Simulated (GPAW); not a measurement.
Entries from a set of simulations; values are calculated unless marked as measured.

```
A GW chain in GPAW: BaF2 (Frankdicksonite)
1.0
     0.00000    3.10005    3.10005
     3.10005    0.00000    3.10005
     3.10005    3.10005    0.00000
Ba F
1 2
Direct
  0.00000 0.00000 0.00000
  0.25000 0.25000 0.25000
  0.75000 0.75000 0.75000
# method: DFT, PBE, plane waves, PAW (and 1 further level or step)
# program: GPAW 26.7.0
# settings of one run: cutoff 600 eV, GPAW PAW setups 1.2.1 data release, 4×4×4 k-mesh, nbands 258
# cost: 4 runs, 3.6 min in all on 4 MPI ranks of Arm Neoverse N1, shared host (the runs of this entry)
# notes: The cell and positions come from the Crystallography Open Database and are kept as given unless a step says otherwise. Limits: no spin-orbit coupling. Bands and cutoff are finite, so the gap is not at the basis limit. The miss can reach some tenths of an eV and take either sign; the mesh is an error of its own.
# PBE gap: 6.78 eV, indirect
# G0W0 gap on the mesh: 9.41 eV
# GW settings: 4×4×4 mesh, 248 bands, screening to 150 eV, Godby-Needs plasmon pole
# known limits: not at the basis limit; no spin-orbit coupling
```

[Paths, hosts, dates, memory and timing lines, banners, echoed tables and standing remarks are left out of the program output.]

[Logs are printed without paths, hosts, clocks, repeated set-up lines and the standing remarks that a program may print on its own settings, such as how far it seeks lower states.]

[Runs of the session that timed out or met a known fault of the program may be left out.]

[Hosts, paths, dates, database ids (printed as entryN), source tags and the programs' standing remarks are cut or masked in the printed files.]
